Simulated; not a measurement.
## ZrB2 (P6/mmm): free strain along c against strain, fitted and tested on a withheld row

System: ZrB2 (P6/mmm), 2 B and 1 Zr in the cell. From the study “ZrB2 (P6/mmm): modes against biaxial strain in the (0001) plane, that of a and b”.

Method: DFT PBEsol, scalar-relativistic, plane waves, PAW; PAW set soft_1. Settings shared by all rows: cutoff 420 eV, 15×15×12 k-mesh. The PAW files were made for PBE; the program adapts parts of them to the functional of the run, but their partial waves stay those of PBE, an approximation that was not tested in this session. Only the zone centre was solved, so an instability at another wavevector cannot show here.

Stress is positive in compression; energies are extrapolated to zero smearing, and E0 is that at rest; the edges not held and the atoms are relaxed in each cell; all runs use 15×15×12 k points and Methfessel-Paxton smearing of 0.2 eV.

Computed values, one withheld:

| strain (%) | free strain along c (%) |
| --- | --- |
| -4 | 2.357 |
| -3 | 1.743 |
| -2 | 1.155 |
| -1 | ? |
| 0 | 0.000 |
| 1 | -0.557 |
| 2 | -1.112 |
| 3 | -1.666 |
| 4 | -2.202 |

**Question.** Fit the rows given and predict the free strain along c at strain = -1 %.

**Law.** A free edge answers a strain in proportion at first, so a cubic holds the ratio and its change. In symbols, y = c0 + c1 x + c2 x² + c3 x³, both in %, with free strain along c in %.

**Fit.** Least squares on 8 rows gives c0 = 0.0012505, c1 = -0.56544, c2 = 0.0046392 and c3 = -2.8158e-4.

| strain (%) | computed | fit | computed − fit |
| --- | --- | --- | --- |
| -4 | 2.357 | 2.3553 | 0.0017 |
| -3 | 1.743 | 1.7469 | -0.0039 |
| -2 | 1.155 | 1.1529 | 0.0021 |
| 0 | 0.000 | 0.0013 | -0.0013 |
| 1 | -0.557 | -0.5598 | 0.0028 |
| 2 | -1.112 | -1.1133 | 0.0013 |
| 3 | -1.666 | -1.6609 | -0.0051 |
| 4 | -2.202 | -2.2043 | 0.0023 |

At zero strain the ratio is −c1 = 0.565, the biaxial relaxation ratio of this plane.

**Prediction.** At strain = -1 % the law predicts 0.5716 %. The computed value is 0.574 %, 0.0024 above the prediction (0.4 % of it). The row lies between fitted rows, so this is an interpolation. The miss is about equal to the rms residual of the fit, 0.0029.

Measured cost of this study's runs, whether or not they are used above (PBEsol, ZrB2, 3 atoms, k-mesh 15×15×12, cutoff 420 eV), all on 4 threads of AMD EPYC 9R14 (Zen 4), shared host:

| run | runs | wall time |
| --- | --- | --- |
| cell relaxation | 10 | 2.2 to 5 s each |
| DFPT phonons | 9 | 11 to 13 s each |

[Hosts, paths, dates, database ids (printed as entryN), source tags and the programs' standing remarks are cut or masked in the printed files.]
